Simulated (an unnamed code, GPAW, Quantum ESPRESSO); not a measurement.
# Bands by layer and vacuum level of the (100) face of CsCl-type TiAl (6-atom slab)

How far below the vacuum do the levels of the (100) face of CsCl-type TiAl (6-atom slab) lie, and where along the normal do they sit?

Method: DFT, LDA, plane-wave PAW, default files, scalar-relativistic, in the first sound run; inputs show where later runs differ, in the unnamed code, Quantum ESPRESSO 7.5 and GPAW 26.7.0.

## (1) The starting structure

The structure is cubic, space group Pm-3m (No. 221). The conventional cell has a = 3.179 Å, b = 3.179 Å, c = 3.179 Å, α = 90.00°, β = 90.00°, γ = 90.00°. Ti has 8 Al at 2.75 Å nearest. Al has 8 Ti at 2.75 Å nearest. Farther neighbours are not listed.

Coordinates:

```cif
data_structure
_symmetry_space_group_name_H-M 'P 1'
_symmetry_Int_Tables_number 1
_cell_length_a 3.1791
_cell_length_b 3.1791
_cell_length_c 3.1791
_cell_angle_alpha 90.000
_cell_angle_beta 90.000
_cell_angle_gamma 90.000
_cell_volume 32.13
loop_
_atom_site_label
_atom_site_type_symbol
_atom_site_fract_x
_atom_site_fract_y
_atom_site_fract_z
_atom_site_occupancy
Ti1 Ti 0.00000 0.00000 0.00000 1
Al2 Al 0.50000 0.50000 0.50000 1
```

## (2) The crystal that the slab is cut from

The crystal itself, as given and without relaxation, is the reference for what the surface changes.

Contents of input.yaml:

```yaml
crystal:
  lattice:
    - [3.179064, 0.0, 0.0]
    - [0.0, 3.179064, 0.0]
    - [0.0, 0.0, 3.179064]
  atoms:
    - { symbol: Ti, position: [0.0, 0.0, 0.0] }
    - { symbol: Al, position: [0.5, 0.5, 0.5] }
kpoints:
  mp_grid: { grid: [12, 12, 12] }
scf:
  occupations: { method: fermi_dirac, width: 0.05 }
  n_extra_bands: 12
hamiltonian:
  xc: lda
  pseudopotentials: { kind: paw }
output:
  forces: true
  stress: true
  efg: { contact_densities: true }
  dos:
    projected: true
    de: 0.05
    e_range: [-30, 12]
    nscf_kmesh: { grid: [18, 18, 18] }
```

On the command line:

```bash
dft run input.yaml --threads 8 --pin off --max-ram 14336MiB --backend cpu --events-out ev --progress --plain --runs-dir out
```

Numbers of over 12 decimals in the logs are rounded to 6 here.

Output:

```text
scf.n_extra_bands = 12 over 8 filled bands (N_el = 15.0): the run solves 20 bands
Engine: dft, x86_64-unknown-linux-gnu
Pseudopotentials: kind: paw
Pseudopotential: Ti, paw, valence charge 12, recommended cutoff 420 eV (normal), Ti.paw
Pseudopotential: Al, paw, valence charge 3, recommended cutoff 420 eV (normal), Al.paw
Functional definition: SPW92
  exchange = slater_x
  correlation = pw_c
Crystal: 2 atoms, lattice volume = 32.129 Å³
Basis set: ecut = 420 eV, 619 PW (Γ)
Bands: 20, of which v1, the nominal top of the filled ones, is band 8 counted from 1 (7 counted from 0)
Symmetry: 48 space group operations
Space group: Pm-3m (ITA 221), of the structure as read, at distance tolerance 3.2e-5 Å
k-points: 84 of 1728
Non-local potential: Ti, projectors of the file, l = 0: 3, l = 1: 2, l = 2: 3, l = 3: 1
Non-local potential: Al, projectors of the file, l = 0: 2, l = 1: 2, l = 2: 1
PAW form: soft (Blöchl's): semilocal exchange-correlation on the pseudo side does not see the compensation charge
PAW frozen core: Ti, regenerated for the run's functional, and the local potential with it (the file was generated under x = pbe(κ = 0.804, μ = 0.219515), c = pbe(β = 0.066725))
PAW frozen core: Al, regenerated for the run's functional, and the local potential with it (the file was generated under x = pbe(κ = 0.804, μ = 0.219515), c = pbe(β = 0.066725))
PAW one-centre angular grid: Ti, 590 points (default); XC on 64 Gauss nodes
PAW one-centre angular grid: Al, 110 points (default); XC on 64 Gauss nodes
Initial density: superposition of atomic densities (neutral atoms: chi_scale 0, normalization atom), corrected by the library's trained network
Initial wavefunctions: pseudopotential atomic-orbital guess
Functional: x = slater, c = lda
SCF iter   1: F=—  HF=-2963.721733 eV  |F-HF|=—  |Δ(HF+E_count)|=         —  Δρ=7.86e-3  dr2=3.13e-2  ethr=1.77e-3  ⟨swp⟩=5.0  Hψ=7428  notcnv=0  defer=123
preconditioner: auto → none  [metal: Δε(μ)=0.008 eV  Ē_g=11.732 eV  σ=0.050 eV  W_gap=0.04  n_scr=6 (ndim 8)  ℏωp=17.3 eV  f_vac=0.000  D(μ)=2.78/eV (n_scr^D=32)  sad-step TF]
SCF iter   2: F=—  HF=-2963.718942 eV  |F-HF|=—  |Δ(HF+E_count)|=   2.79e-3  Δρ=5.97e-3  dr2=1.98e-2  ethr=2.09e-4  ⟨swp⟩=1.0  Hψ=2352  notcnv=0  defer=288
SCF iter   3: F=—  HF=-2963.714524 eV  |F-HF|=—  |Δ(HF+E_count)|=   4.42e-3  Δρ=9.52e-4  dr2=3.67e-4  ethr=1.32e-4  ⟨swp⟩=2.0  Hψ=1938  notcnv=0  defer=288
SCF iter   4: F=—  HF=-2963.714468 eV  |F-HF|=—  |Δ(HF+E_count)|=   5.55e-5  Δρ=6.91e-5  dr2=1.03e-6  ethr=2.45e-6  ⟨swp⟩=1.7  Hψ=1471  notcnv=0  defer=288
SCF iter   5: F=—  HF=-2963.714466 eV  |F-HF|=—  |Δ(HF+E_count)|=   2.13e-6  Δρ=1.51e-5  dr2=4.50e-8  ethr=6.89e-9  ⟨swp⟩=2.0  Hψ=1994  notcnv=0  defer=288
SCF iter   6: F=-2963.714466 eV  HF=-2963.714466 eV  |F-HF|=9.90e-10  |Δ(HF+E_count)|=   6.86e-9  Δρ=2.05e-6  dr2=1.27e-9  ethr=3.00e-10  ⟨swp⟩=5.4  Hψ=6576  notcnv=0
SCF 1 converged in 6 iterations: F = -2963.714466 eV  dr2 = 1.27e-9
  greatest PAW one-centre occupation: 0.999 electrons in one spin orbital (limit 2), on the Ti atom at site 0 (counted from 0), in its partial waves of l = 0
NSCF: frozen V_eff on 220 k-points
SCF converged after 6 iterations
Free energy (F): -2963.714466 eV
Harris-Foulkes:  -2963.714466 eV  (|F-HF|=9.90e-10)
Internal energy: -2963.692217 eV  (E = F + TS)
E sigma→0 (E₀):  -2963.703342 eV
Entropy (-TS):   -0.022249 eV (-11.124 meV/atom)
Fermi energy:    11.166006 eV
--- Per-component energies (eV) ---
  E_band       = -163.664256
  E_kinetic    = 296.372001
  E_local      = -1026.233962  (includes V_loc(G=0)·N_el)
  E_nonlocal   = 23.879316
  E_hartree    = 435.059562
  E_xc         = -136.362598
  E_vxc        = -151.400701  (∫ρ·V_xc dr)
  E_paw        = -1442.874488  (= ΣΔE_a)
  E_vpaw       = -176.398660  (= ΣTr[D̂ρ^β])
  E_aug_tail   = 0.000105  (compensation charges beyond the density's cutoff)
  E_ewald      = -1113.913820
  E_core_change = 0.381667  (= ΣΔE_core)
  E_smearing   = -0.022249  (= −TS)
  E_closure    = 0.000000  (closes the sum)
  Σ components = -2963.714466   (vs F -2963.714466, Δ=0.00e0)
--- Forces (eV/Å), atoms counted from 1 ---
  atom   1  Ti    -0.00000000    -0.00000000    -0.00000000
  atom   2  Al     0.00000000    -0.00000000     0.00000000
  max |Σ_I F_I| component: 4.56e-31 eV/Å
--- Stress (GPa, compression-positive) ---
       -5.837134      -0.000000      -0.000000
       -0.000000      -5.837134      -0.000000
        0.000000      -0.000000      -5.837134
  P = ⅓ Tr σ = -5.8371 GPa (-58.371 kbar)
--- PAW observables at the nuclei: V_zz in 10²¹ V/m², potentials from the cell's mean, atoms counted from 1 ---
  atom   1  Ti V_zz =    -0.000000   η = 0.0000   by run symmetry: forbidden
            electrostatic potential = -2529.638330 V   contact ρ = 56418.795229 e/Å³
  atom   2  Al V_zz =    +0.000000   η = 0.0000   by run symmetry: forbidden
            electrostatic potential = -1233.243159 V   contact ρ = 9985.858086 e/Å³
--- Band table (eV; the first three rows and the last of 84) ---
  k-point 0: bands = [... 4 lower, 1.9610, 9.7502, 9.7502, 12.9175, 12.9175, 12.9175, 15.5796, 15.5796, ... 8 higher]
  k-point 1: bands = [... 4 lower, 2.0719, 9.6956, 9.7994, 12.7310, 12.7310, 12.9309, 15.1265, 15.8468, ... 8 higher]
  k-point 2: bands = [... 4 lower, 2.4001, 9.4461, 9.9390, 12.3283, 12.3283, 12.9677, 14.3548, 16.4959, ... 8 higher]
  k-point 83: bands = [... 4 lower, 8.0905, 8.0905, 8.0905, 11.7202, 13.9723, 13.9723, 14.1462, 14.1462, ... 8 higher]
```

The job ended after 2.6 s (8 threads of AMD EPYC 7B13 (Zen 3), shared host; peak memory 0.45 GiB).

The column dr2 measures how far the density is from self-consistency, as an energy; F and HF (Harris–Foulkes) agree once it is small.

This step gave:

```
free energy                                    : -2963.7145 eV
energy at zero smearing                        : -2963.7033 eV
smearing term TS                               : 0.02225 eV
Fermi energy                                   : 11.17 eV
symmetry operations                            : 48
pressure                                       : -5.837 GPa
zero of energy                                 : Fermi level
share of occupied states in no projected shell : 0.0128 of the occupied states in the window
DOS at the Fermi level                         : 2.8 states/eV/cell
```

Recipe: projected DOS times atomic cross section and asymmetry factor (linear light, 0° from the polarisation), occupied states only, Fermi edge at 20 K, a Lorentzian width of 0.2 eV growing by 0 eV per eV of binding energy, and a resolution of 0.45 eV. Curves are cut 10 eV under the photon energy, above any shell that the free atom's threshold puts out of reach, or at the lower edge of the window: 10.7 eV at 21.2 eV, 10.7 eV at 150 eV, 10.7 eV at 1253.6 eV, 10.7 eV at 1486.7 eV and 10.7 eV at 9251.7 eV. Matrix elements of the solid and inelastic losses aren't modelled, nor non-dipole terms, which matter above 3 keV.

Share of each shell in the spectrum's area (%), by photon energy:

```
shell  21.2 eV  150 eV  1253.6 eV  1486.7 eV  9251.7 eV
Ti 4s      1.5     1.7       17.2       19.6       40.9
Ti 3d     92.8    84.5       29.1       23.7        1.1
Al 3s      4.4     6.0       43.9       47.8       56.5
Al 3p      1.1     7.6        8.8        7.9        1.1
```

At this lattice the functional leaves a pressure of -5.8 GPa, which narrows the bands against the functional's own equilibrium. At the Fermi level the DOS is 2.80 states/eV a cell, and on the broadened curves Ti 3d holds 84 % of the total there.

## (3) Relaxation

System of this step: TiAl. The cell holds 6 atoms: 3 Ti and 3 Al. Its edges and angles: a = 3.179 Å, b = 3.179 Å, c = 21.948 Å, α = 90.0°, β = 90.0°, γ = 90.0°. It derives from TiAl. How the cell was made: stoichiometric; faces unlike. Regions: L1, 1 atom (1 Ti); L2, 1 atom (1 Al); L3, 1 atom (1 Ti); mid, 1 atom (1 Al); rest, 2 atoms (1 Ti and 1 Al). Vacuum lies along c.

The cut or typed positions aren't at rest, and spectra shift with geometry, so the relaxation comes first. 3 atoms are held to stand for the bulk. A dipole correction cancels the field between unlike faces.

Contents of input.yaml:

```yaml
crystal:
  lattice:
    - [3.179064, 0.0, 0.0]
    - [0.0, 3.179064, 0.0]
    - [0.0, 0.0, 21.94766]
  atoms:
    - { symbol: Ti, position: [1.0, 1.0, 0.681059393] }
    - { symbol: Al, position: [0.5, 0.5, 0.608635636] }
    - { symbol: Ti, position: [1.0, 1.0, 0.536211879] }
    - { symbol: Al, position: [0.5, 0.5, 0.463788121] }
    - { symbol: Ti, position: [1.0, 1.0, 0.391364364] }
    - { symbol: Al, position: [0.5, 0.5, 0.318940607] }
kpoints:
  mp_grid: { grid: [10, 10, 1] }
scf:
  occupations: { method: fermi_dirac, width: 0.05 }
  n_extra_bands: 8
hamiltonian:
  xc: lda
  pseudopotentials: { kind: paw }
output:
  forces: true
  write_potential: true
  volumetric_format: []
efield:
  axis: 3
  dipole_correction: true
relax:
  f_tol: 0.03
  max_steps: 45
  constraints: [{ sites: [3, 4, 5] }]
```

Output:

```text
[...]
Crystal: 6 atoms, lattice volume = 221.813 Å³
Basis set: ecut = 420 eV, 4377 PW (Γ)
Bands: 31, of which v1, the nominal top of the filled ones, is band 23 counted from 1 (22 counted from 0)
Symmetry: 8 space group operations
[...]
k-points: 21 of 100
[...]
SCF iter   1: F=—  HF=-8888.553349 eV  |F-HF|=—  |Δ(HF+E_count)|=         —  Δρ=6.32e-3  dr2=2.67e-1  ethr=1.77e-3  p=0.002 e·Å  D=1.99e-3 V/Å  ΔV_dip=-0.04 eV  dr2_dipole=1.10e-2  V_vac-E_F(+/−)=3.84/3.87 eV  ⟨swp⟩=8.3  Hψ=3207  notcnv=0
efield: sawtooth ramp at fractional position 0.9500 (placed from the atoms, in the widest stretch of the axis that holds none; the zero of the levels goes with the place), width 0.1000; the density the first Hamiltonian is built on has a dipole p = 0.002 e·Å; the dipole correction subtracts the counter field D = 1.99e-3 V/Å, which shifts the + side's vacuum level by -0.04 eV against the − side's; the planar-averaged density in the ramp window peaks in size at 1.9e-4 e/Å³
[...]
SCF iter   2: F=—  HF=-8888.528357 eV  |F-HF|=—  |Δ(HF+E_count)|=   2.50e-2  Δρ=2.97e-3  dr2=9.27e-2  ethr=5.93e-4  p=-0.044 e·Å  D=-3.60e-2 V/Å  ΔV_dip=0.79 eV  dr2_dipole=6.19e-2  V_vac-E_F(+/−)=4.07/3.28 eV  ⟨swp⟩=2.9  Hψ=1000  notcnv=0
[...]
SCF iter   7: F=-8888.522898 eV  HF=-8888.522906 eV  |F-HF|=8.09e-6  |Δ(HF+E_count)|=   2.23e-6  Δρ=3.18e-5  dr2=1.05e-5  ethr=5.00e-8  p=-0.045 e·Å  D=-3.70e-2 V/Å  ΔV_dip=0.81 eV  dr2_dipole=5.93e-7  V_vac-E_F(+/−)=4.23/3.41 eV  ⟨swp⟩=12.8  Hψ=5822  notcnv=0
WARN: efield: at this solve's end the planar-averaged density reaches 2.67e-5 e/Å³ inside the ramp window [0.9044, 0.0956] (bound 1e-5 e/Å³); the window's nearer edge stands 4.90 Å from this solve's nearest atom along the axis. Its work functions, free energy, forces, stress, dipole, levels and responses can be off, and this figure does not tell by how much. A short vacuum, a low `basis.ecutwfc` or `basis.ecutrho_ratio` and negative occupations (`scf.occupations.method`) can put density there. See the manual's quickstart, § The vacuum guard
SCF 1 converged in 7 iterations: F = -8888.522898 eV  dr2 = 1.05e-5
[...]
relax step   1: F+E_penalty+E_count = -8888.52289822 eV  Δ(F+E_penalty+E_count) = +0.000e0 eV  max|allowed force component| = 6.400e-1 eV/Å  Δτ_max = 0.0000 Å  (7 SCF iters, dr2 threshold 2.25e-5 eV, accepted)
[...]
SCF iter   1: F=—  HF=-8888.670007 eV  |F-HF|=—  |Δ(HF+E_count)|=         —  Δρ=1.03e-2  dr2=1.45e0  ethr=3.10e-3  p=-0.045 e·Å  D=-3.70e-2 V/Å  ΔV_dip=0.81 eV  dr2_dipole=1.98e-1  V_vac-E_F(+/−)=4.26/3.44 eV  ⟨swp⟩=5.3  Hψ=1992  notcnv=0
efield: sawtooth ramp at fractional position 0.9500 (handed on by an earlier solve), width 0.1000; the density the first Hamiltonian is built on has a dipole p = -0.045 e·Å; the dipole correction subtracts the counter field D = -3.70e-2 V/Å, which shifts the + side's vacuum level by +0.81 eV against the − side's; the planar-averaged density in the ramp window peaks in size at 1.9e-5 e/Å³
[...]
SCF iter   2: F=—  HF=-8888.602567 eV  |F-HF|=—  |Δ(HF+E_count)|=   6.74e-2  Δρ=4.75e-3  dr2=1.48e-1  ethr=3.10e-3  p=-0.031 e·Å  D=-2.50e-2 V/Å  ΔV_dip=0.55 eV  dr2_dipole=4.45e-2  V_vac-E_F(+/−)=3.97/3.42 eV  ⟨swp⟩=2.0  Hψ=969  notcnv=1  defer=1
[...]
SCF iter   6: F=-8888.590255 eV  HF=-8888.590254 eV  |F-HF|=2.25e-7  |Δ(HF+E_count)|=   3.02e-5  Δρ=5.22e-5  dr2=1.14e-5  ethr=5.69e-8  p=-0.041 e·Å  D=-3.37e-2 V/Å  ΔV_dip=0.74 eV  dr2_dipole=1.02e-7  V_vac-E_F(+/−)=4.15/3.41 eV  ⟨swp⟩=11.7  Hψ=5421  notcnv=0
[...]
SCF 2 converged in 6 iterations: F = -8888.590255 eV  dr2 = 1.14e-5
relax step   2: F+E_penalty+E_count = -8888.59025460 eV  Δ(F+E_penalty+E_count) = -6.736e-2 eV  max|allowed force component| = 2.238e-1 eV/Å  Δτ_max = 0.1997 Å  (6 SCF iters, dr2 threshold 2.56e-5 eV, accepted)
SCF iter   1: F=—  HF=-8888.755980 eV  |F-HF|=—  |Δ(HF+E_count)|=         —  Δρ=2.17e-2  dr2=9.92e0  ethr=3.10e-3  p=-0.041 e·Å  D=-3.37e-2 V/Å  ΔV_dip=0.74 eV  dr2_dipole=2.85e0  V_vac-E_F(+/−)=4.16/3.42 eV  ⟨swp⟩=4.9  Hψ=1944  notcnv=0
[...]
SCF iter   8: F=-8888.603170 eV  HF=-8888.603170 eV  |F-HF|=5.49e-8  |Δ(HF+E_count)|=   1.28e-7  Δρ=8.35e-6  dr2=2.67e-7  ethr=6.96e-9  p=-0.041 e·Å  D=-3.33e-2 V/Å  ΔV_dip=0.73 eV  dr2_dipole=4.12e-9  V_vac-E_F(+/−)=4.15/3.42 eV  ⟨swp⟩=10.2  Hψ=5002  notcnv=0
[...]
SCF 3 converged in 8 iterations: F = -8888.603170 eV  dr2 = 2.67e-7
relax step   3: F+E_penalty+E_count = -8888.60316960 eV  Δ(F+E_penalty+E_count) = -1.291e-2 eV  max|allowed force component| = 5.679e-2 eV/Å  Δτ_max = 0.1268 Å  (8 SCF iters, dr2 threshold 3.13e-6 eV, accepted)
iter 1 solved again at ethr=1.31e-4 eV; its pass at ethr=3.10e-3 eV (dr2=5.89e-2 eV) is discarded
[...]
SCF iter   8: F=-8888.603597 eV  HF=-8888.603597 eV  |F-HF|=3.01e-8  |Δ(HF+E_count)|=  5.93e-10  Δρ=1.55e-6  dr2=2.84e-8  ethr=2.22e-10  p=-0.041 e·Å  D=-3.37e-2 V/Å  ΔV_dip=0.74 eV  dr2_dipole=5.76e-9  V_vac-E_F(+/−)=4.16/3.42 eV  ⟨swp⟩=10.0  Hψ=4038  notcnv=0
[...]
SCF 4 converged in 8 iterations: F = -8888.603597 eV  dr2 = 2.84e-8
relax step   4: F+E_penalty+E_count = -8888.60359727 eV  Δ(F+E_penalty+E_count) = -4.277e-4 eV  max|allowed force component| = 2.752e-3 eV/Å  Δτ_max = 0.0198 Å  (8 SCF iters, accepted)
NSCF: frozen V_eff on 21 k-points
the band table was solved once a step of the walk had ended and its energy, with any forces and stress, was formed, with the checks that follow a solve (3608 applications of the Hamiltonian). They found nothing against the state; the energy, forces and stress were not computed again (output.eigenvalues in the input reference)
WARN: The output density's exchange-correlation potential varies sharply where the density is thin. Do not read a vacuum level from v_tot or v_xc, or from such a field of the output density. On a cell that repeats whose density bears no net charge and no dipole along the vacuum's axis use v_es (v_loc + v_h of the components); under efield.dipole_correction with no amplitude use v_es + v_field, which holds any externa [...]
SCF converged after 8 iterations
Free energy (F): -8888.603597 eV
[...]
Internal energy: -8888.541300 eV  (E = F + TS)
E sigma→0 (E₀):  -8888.572448 eV
Entropy (-TS):   -0.062298 eV (-10.383 meV/atom)
Fermi energy:    2.795380 eV
Dipole field:    D = -0.033805 V/Å  (p = -0.041439 e·Å, saw-weighted, corrected)
Work function:   Φ+ = 4.1591 eV   Φ− = 3.4173 eV
Levels:          The Fermi level and band energies are counted from a zero that moves with the ramp; work functions are not
Vacuum region:   at the solve's end the planar-averaged density reaches 1.16e-5 e/Å³ inside the ramp window [0.9044, 0.0956] (bound 1e-5 e/Å³)
[...]
--- Forces (eV/Å), atoms counted from 1 ---
  atom   1  Ti    -0.00000000     0.00000000    -0.00275195
  atom   2  Al     0.00000000    -0.00000000     0.00241235
  atom   3  Ti     0.00000000    -0.00000000     0.00220029
  atom   4  Al    -0.00000000     0.00000000    -0.18542103
  atom   5  Ti    -0.00000000     0.00000000    -0.62673630
  atom   6  Al     0.00000000     0.00000000     0.81025322
  max |Σ_I F_I| component: 4.34e-5 eV/Å
--- Band table (eV; the first three rows and the last of 21) ---
  k-point 0: bands = [... 19 lower, 1.8453, 2.2683, 2.8581, 3.0159, 3.0159, 3.4339, 3.6077, 3.6077, ... 4 higher]
  k-point 1: bands = [... 19 lower, 1.8044, 2.2926, 2.7064, 2.9567, 3.0563, 3.4124, 3.6251, 3.7289, ... 4 higher]
  k-point 2: bands = [... 19 lower, 1.7102, 2.1866, 2.6362, 2.7521, 3.1646, 3.5104, 3.6112, 3.8101, ... 4 higher]
  k-point 20: bands = [... 19 lower, 1.2610, 1.2610, 1.7471, 3.0171, 3.1657, 3.7698, 3.7698, 4.5654, ... 4 higher]
--- Relaxed structure (4 steps of the walk, 4 accepted, 0 SCFs on fresh bases) ---
  F+E_penalty+E_count = -8888.60359727 eV   max|allowed force component| = 2.752e-3 eV/Å
  atoms:
    - { symbol: Ti, position: [1.0, 1.0, 0.667086] }
    - { symbol: Al, position: [0.5, 0.5, 0.601665] }
    - { symbol: Ti, position: [1.0, 1.0, 0.532984] }
    - { symbol: Al, position: [0.5, 0.5, 0.463788] }
    - { symbol: Ti, position: [1.0, 1.0, 0.391364] }
    - { symbol: Al, position: [0.5, 0.5, 0.318940607] }
```

Elapsed: 6 s, on 8 threads; peak memory 0.73 GiB; 43 s of CPU time.

Step by step:

```
step  energy less that of the first step (eV)  largest force component (eV/Å)
   1                                   0.0000                          0.6400
   2                                  -0.0674                          0.2238
   3                                  -0.0803                          0.0568
   4                                  -0.0807                          0.0028
```

The run keeps the 8 symmetry operations that it works with, so distortions that break them were not tested.

The atoms that moved most (Å):

```
atom     dx     dy      dz  length
 Ti1  0.000  0.000  -0.307   0.307
 Al2  0.000  0.000  -0.153   0.153
 Ti3  0.000  0.000  -0.071   0.071
```

The relaxed structure:

```xyz
6
Lattice="3.1791 0.0000 0.0000 0.0000 3.1791 0.0000 0.0000 0.0000 21.9477" Properties=species:S:1:pos:R:3
Ti    3.1791    3.1791   14.6410
Al    1.5895    1.5895   13.2051
Ti    3.1791    3.1791   11.6977
Al    1.5895    1.5895   10.1791
Ti    3.1791    3.1791    8.5895
Al    1.5895    1.5895    7.0000
```

Numbers from this step:

| Quantity | Value |
| --- | --- |
| free energy | -8888.6036 eV |
| energy at zero smearing | -8888.5724 eV |
| smearing term TS | 0.06230 eV |
| Fermi energy | 2.795 eV |
| symmetry operations | 8 |
| work function, upper face | 4.158 eV |
| work function, lower face | 3.418 eV |

The relaxation ends 13 meV an atom lower, with a largest force component of 0.0028 eV/Å on the free atoms.

(Part 1 of 8 ends here.)

[Logs are printed without paths, hosts, clocks, repeated set-up lines and the standing remarks that a program may print on its own settings, such as how far it seeks lower states.]

[Hosts, paths, dates, database ids (printed as entryN), source tags and the programs' standing remarks are cut or masked in the printed files.]

[Maps of the electrostatic potential energy from the unnamed code leave out the sawtooth potential of an applied field or a dipole correction, so their vacuum need not be flat; work functions include it.]
